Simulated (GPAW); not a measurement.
# Collinear magnetic orders of NiI2 with GPAW

Does NiI2 prefer parallel or opposed moments, or none?

Calculated with GPAW 26.7.0; PBE with U = 6 eV on Ni d; plane waves with GPAW's PAW setups, scalar-relativistic.

The database entry behind the starting cell differs from later determinations by our own check (an axis about 0.9 % short against later determinations), so it need not match the best structure at ambient conditions.

### Step 1. The starting structure

The structure is trigonal, space group R-3m (No. 166). The conventional cell has a = 3.892 Å, b = 3.892 Å, c = 19.634 Å, α = 90.00°, β = 90.00°, γ = 120.00°. Nearest to Ni lie 6 I at 2.78 Å. Nearest to I lie 3 Ni at 2.78 Å. Farther neighbours and most contacts between anions are not listed.

### Step 2. Run 1 (ferro +)

Parallel moments need no larger cell; this start tests for a ferromagnetic state only. A Hubbard term is added for the open shell, at a value in common use.

Input file order1.py:

```python
import json
import numpy as np
from ase import Atoms
from ase.parallel import paropen, parprint
from gpaw import GPAW

atoms = Atoms(['Ni', 'I', 'I'],
    cell=[[1.946, 1.12352362, 6.54466667],
         [-1.946, 1.12352362, 6.54466667],
         [0.0, -2.24704725, 6.54466667]],
    scaled_positions=[[0.0, 0.0, 0.0],
         [0.25, 0.25, 0.25],
         [0.75, 0.75, 0.75]],
    pbc=True,
    magmoms=[2.0, 0.0, 0.0])
atoms.calc = GPAW(mode={'name': 'pw', 'ecut': 550},
    xc='PBE',
    kpts={'size': (10, 10, 10), 'gamma': True},
    occupations={'name': 'fermi-dirac', 'width': 0.1},
    convergence={'density': 1e-05, 'energy': 1e-05},
    maxiter=200,
    setups={'Ni': ':d,6.0'},
    symmetry={'tolerance': 1e-4},
    txt='order1.txt')
e = atoms.get_potential_energy(force_consistent=True)
res = {'free_energy': e, 'energy_sigma0': atoms.get_potential_energy(), 'fermi_energy': atoms.calc.get_fermi_level()}
res['moments'] = atoms.get_magnetic_moments().tolist()
res['total'] = atoms.get_magnetic_moment()
parprint('site moments (muB):', np.round(res['moments'], 3))
parprint(f"total moment: {res['total']:.3f} muB")
parprint(f'free energy: {e:.6f} eV')
atoms.calc.write('order1.gpw')
with paropen('results.json', 'w') as f:
    json.dump(res, f)
```

Launch:

```sh
$ OMP_NUM_THREADS=1 mpirun -n 4 gpaw python order1.py > order1.log
```

What it wrote:

```text
UserWarning: The angles between your unit-cell vectors are 32.7, 32.7 and 32.7 degrees.  Results may be wrong!  Please Niggli-reduce your unit-cell so that the angles are closer to 90 degrees:

  from ase.build import niggli_reduce
  niggli_reduce(atoms)

UserWarning: The angles between your unit-cell vectors are 32.7, 32.7 and 32.7 degrees.  Results may be wrong!  Please Niggli-reduce your unit-cell so that the angles are closer to 90 degrees:

  from ase.build import niggli_reduce
  niggli_reduce(atoms)

UserWarning: The angles between your unit-cell vectors are 32.7, 32.7 and 32.7 degrees.  Results may be wrong!  Please Niggli-reduce your unit-cell so that the angles are closer to 90 degrees:

  from ase.build import niggli_reduce
  niggli_reduce(atoms)

UserWarning: The angles between your unit-cell vectors are 32.7, 32.7 and 32.7 degrees.  Results may be wrong!  Please Niggli-reduce your unit-cell so that the angles are closer to 90 degrees:

  from ase.build import niggli_reduce
  niggli_reduce(atoms)

site moments (muB): [1.66  0.097 0.097]
total moment: 2.000 muB
free energy: -9.023825 eV

--- order1.txt ---
Input parameters:
  mode=PW(ecut=550),
  convergence={'density': 1e-05, 'energy': 1e-05},
  kpts=MonkhorstPack(size=(10, 10, 10), gamma=True),
  maxiter=200,
  occupations=Occupations(name='fermi-dirac', width=0.1),
  setups={'Ni': ':d,6.0'},
  symmetry=Symmetry(tolerance=0.0001),
  xc=XC(name='PBE')

Diagonalizing LCAO Hamiltonian
Converting LCAO to pw mode

       I

       I

       Ni

Atoms  # Å, Bohr magnetons
|   | symbol |        x |         y |         z |    initial magnetic moments |
|---|--------|----------|-----------|-----------|-----------------------------|
| 0 |     Ni | 0.000000 |  0.000000 |  0.000000 | ( 0.0000,  0.0000,  2.0000) |
| 1 |      I | 0.000000 | -0.000000 |  4.908500 | ( 0.0000,  0.0000,  0.0000) |
| 2 |      I | 0.000000 | -0.000000 | 14.725500 | ( 0.0000,  0.0000,  0.0000) |

Unit cell  # Å
| periodic |         x |         y |        z |  lengths |    angles |
|----------|-----------|-----------|----------|----------|-----------|
|      yes |  1.946000 |  1.123524 | 6.544667 | 6.919674 | 32.666915 |
|      yes | -1.946000 |  1.123524 | 6.544667 | 6.919674 | 32.666915 |
|      yes |  0.000000 | -2.247047 | 6.544667 | 6.919674 | 32.666915 |

Number of symmetries: 12

BZ-sampling:
  Number of BZ points: 1000
  Number of IBZ points: 116

  Monkhorst-Pack size: [10, 10, 10]
  Monkhorst-Pack shift: [0.05, 0.05, 0.05]

K-points  # in reciprocal-cell coordinates
|     |                                coordinates |     weight |
|-----|--------------------------------------------|------------|
|   0 | (  0.00000000,   0.00000000,   0.00000000) | 0.00100000 |
|   1 | (  0.10000000,   0.00000000,  -0.10000000) | 0.00600000 |
|   2 | (  0.10000000,   0.00000000,   0.00000000) | 0.00600000 |
|   3 | (  0.10000000,   0.10000000,  -0.10000000) | 0.00600000 |
|   4 | (  0.10000000,   0.10000000,   0.00000000) | 0.00600000 |
|   5 | (  0.10000000,   0.10000000,   0.10000000) | 0.00200000 |
|   6 | (  0.20000000,  -0.10000000,  -0.10000000) | 0.00600000 |
|   7 | (  0.20000000,   0.00000000,  -0.20000000) | 0.00600000 |
|   8 | (  0.20000000,   0.00000000,  -0.10000000) | 0.01200000 |
|   9 | (  0.20000000,   0.00000000,   0.00000000) | 0.00600000 |
| ... |                                            |            |
| 115 | (  0.50000000,   0.50000000,   0.50000000) | 0.00100000 |

Plane wave coefficients: 2546
Cutoff: 550.0 eV

Spin-components: 2 (collinear spins)
Bands:           20
Projectors:      16
Spin-degeneracy: 1
Datatype:        complex128

Parallelization:
  kpt:    4
  domain: 1
  band:   1

Density:
  Valence electrons: 30.0
  Components: 2
  Grid points: [40 40 40]
  Charge: 0.0  # |e|

Potential:
  Grid points: [40 40 40]

species:
  Ni:
    name:    Nickel
    Z:       28.0
    valence: 16
    core:    12
    charge:  0.0  # [|e|]
    Hubbard: {U: 6.0,  # eV
              l: 2,
              scale: True}
    compensation charges:
      type: gauss
      rc: 0.36  # [Å]
      lmax: 2
    cutoffs:
      filter: 2.14  # [Å]
      core: 1.98  # [Å]
    projectors
    | kind |    occ | energy [eV] | rcut [Å] |
    |------|--------|-------------|----------|
    |   4s |  2.000 |      -5.642 |    1.164 |
    |   3p |  6.000 |     -71.394 |    1.207 |
    |   4p |  0.000 |      -1.226 |    1.207 |
    |   3d |  8.000 |      -8.875 |    1.138 |
    |    s |        |      21.570 |    1.164 |
    |    d |        |      18.337 |    1.138 |

    Using partial waves for Ni as LCAO basis

  I:
    name:    Iodine
    Z:       53.0
    valence: 7
    core:    46
    charge:  0.0  # [|e|]
    compensation charges:
      type: gauss
      rc: 0.37  # [Å]
      lmax: 2
    cutoffs:
      filter: 2.06  # [Å]
      core: 2.90  # [Å]
    projectors
    | kind |    occ | energy [eV] | rcut [Å] |
    |------|--------|-------------|----------|
    |   5s |  2.000 |     -17.382 |    1.164 |
    |   5p |  5.000 |      -7.088 |    1.164 |
    |    s |        |       9.829 |    1.164 |
    |    p |        |      20.123 |    1.164 |
    |    d |        |       0.000 |    1.164 |

    Using partial waves for I as LCAO basis

Reference energy: -428449.589780  # eV

eigensolver:
  PPCG
  Converge bands: occupied
  niter=2

density mixing:
  MSR1-Mixer
  Pratt-step length: 0.05
  Maximum mixing coefficient: 0.75
  Old densities: 10
  SVD Regularization: 0.005
  Good broyden scale: 1.0
  Trust region scale: 1.0
  Backstep threshold: 4.0
  History deletion threshold: 6.0
  Fourier metric: weight=20.0, sigma=0.015

occupation numbers:
  Fermi-Dirac:
    width: 0.1000  # eV

poisson solver:
  ecut: 4400.0  # eV

xc functional:
  name: PBE with 2 nearest neighbor stencil

convergence criteria:
- Maximum integral of absolute [dens]ity change: 1e-05 electrons / valence electron
- Maximum [total energy] change in last 3 cyles: 1e-05 eV / valence electron
- Maximum integral of absolute [eigenst]ate change: 4e-08 eV^2 / valence electron
maximum number of iterations: 200

SCF iterations
|iter     |      energy | eigst |  dens |  magmom |
|---------|-------------|-------|-------|---------|
|iter:   1|       0s |   -8.953202 | +0.13 |       |  +2.0007|
|iter:   2|      10s |   -7.310957 | -1.48 | -0.79 |  +1.9358|
|iter:   3|      19s |   -7.267737 | -1.45 | -0.93 |  +1.8820|
|iter:   4|      29s |   -7.628775 | -1.91 | -1.34 |  +1.8892|
|iter:   5|      39s |   -8.721342 | -1.33 | -1.42 |  +1.9787|
|iter:   6|      48s |   -8.986454 | -2.01 | -1.95 |  +1.9937|
|iter:   7|      58s |   -9.016434 | -3.00 | -1.81 |  +1.9359|
|iter:   8|      68s |   -9.022511 | -3.16 | -2.05 |  +1.9334|
|iter:   9|      77s |   -9.023338 | -3.31 | -2.27 |  +1.9588|
|iter:  10|      87s |   -9.023710 | -3.68 | -2.60 |  +1.9926|
|iter:  11|      97s |   -9.023763 | -5.11 | -2.89 |  +2.0011|
|iter:  12|     106s |   -9.023780c| -5.13 | -3.12 |  +2.0020|
|iter:  13|     116s |   -9.023792c| -6.08 | -3.83 |  +2.0008|
|iter:  14|     126s |   -9.023800c| -6.63 | -3.79 |  +2.0004|
|iter:  15|     135s |   -9.023806c| -6.05 | -4.11 |  +1.9996|
|iter:  16|     145s |   -9.023806c| -7.39 | -4.51 |  +1.9998|
|iter:  17|     150s |   -9.023806c| -7.75c| -4.90 |  +2.0000|
|iter:  18|     154s |   -9.023806c| -8.01c| -5.67c|  +2.0000|

Converged in 18 steps
Energy contributions relative to reference atoms: (reference = -428449.589780)

Energy contributions:
  Kinetic:          36.185884
  Coulomb:         -30.337664
  Zero:              0.007236
  External:          0.000000
  Xc:              -14.879245
  Entropy:          -0.000037
  Spinorbit:         0.000000
  ----------------------------
  Free energy:      -9.023825
  Extrapolated:     -9.023806

dipole moment: (-0.000000, 0.000000, -39.558372)  # |e|*Ang

Total magnetic moment: (0.000000, 0.000000, 1.999969)

Local magnetic moments
|        x |        y |        z |
|----------|----------|----------|
| 0.000000 | 0.000000 | 1.659793 |  # Ni   0
| 0.000000 | 0.000000 | 0.096573 |  # I    1
| 0.000000 | 0.000000 | 0.096573 |  # I    2

Fermi level: 5.454
Eigenvalues  # (at kpt = [0.000, 0.000, 0.000])
| band index |      eig [eV] | occ [0-1] |      eig [eV] | occ [0-1] |
|------------|---------------|-----------|---------------|-----------|
|          0 |       -60.571 |     1.000 |       -58.513 |     1.000 |
|        ... |               |           |               |           |
|          7 |        -1.345 |     1.000 |         0.040 |     1.000 |
|          8 |        -0.943 |     1.000 |         0.607 |     1.000 |
|          9 |        -0.943 |     1.000 |         3.399 |     1.000 |
|         10 |         0.071 |     1.000 |         3.401 |     1.000 |
|         11 |         4.198 |     1.000 |         4.312 |     1.000 |
|         12 |         4.359 |     1.000 |         4.482 |     1.000 |
|         13 |         4.359 |     1.000 |         4.482 |     1.000 |
|         14 |         4.395 |     1.000 |         6.887 |     0.000 |
|         15 |         4.395 |     1.000 |         6.890 |     0.000 |
|         16 |         8.257 |     0.000 |         8.462 |     0.000 |
|         17 |         9.348 |     0.000 |         9.420 |     0.000 |
|         18 |        11.110 |     0.000 |        11.244 |     0.000 |
|         19 |        11.110 |     0.000 |        11.246 |     0.000 |

Gap: 1.757 eV
Transition (v -> c):
  (s=0, k=83, n=15, [0.40, 0.40, 0.30]) -> (s=1, k=7, n=14, [0.20, 0.00, -0.20])
Direct/indirect transitions are different
Direct gap: 1.977 eV
Transition at: (s=0->1, k=7, n=15, [0.20, 0.00, -0.20])
```

Elapsed: 2.8 min, on 4 MPI ranks of Arm Neoverse V2, shared host; peak memory 1.3 GiB; 11 min of CPU time.

The program warns that the cell vectors are strongly skewed. A reduced cell would be the safer input.

Spin moment in the augmentation sphere by atom:

```csv
atom,spin moment in the augmentation sphere (μB)
Ni1,1.66
I2,0.10
I3,0.10
```

Read from the output:

```
magnetization : 2.000 μB
final state   : ferromagnetic
```

After 18 cycles the largest moment stands at 1.66 μB.

[end of part 1 of 2]

[Logs and program files are shortened in this print: banners, set-up blocks, solver, clock and traceback lines can be left out without a mark of their own.]

[Logs are printed without paths, hosts, clocks, repeated set-up lines and the standing remarks that a program may print on its own settings, such as how far it seeks lower states.]

[Hosts, paths, dates, database ids (printed as entryN), source tags and the programs' standing remarks are cut or masked in the printed files.]

[Where a cell is said to come from a database of computed structures, the database is the Materials Project.]
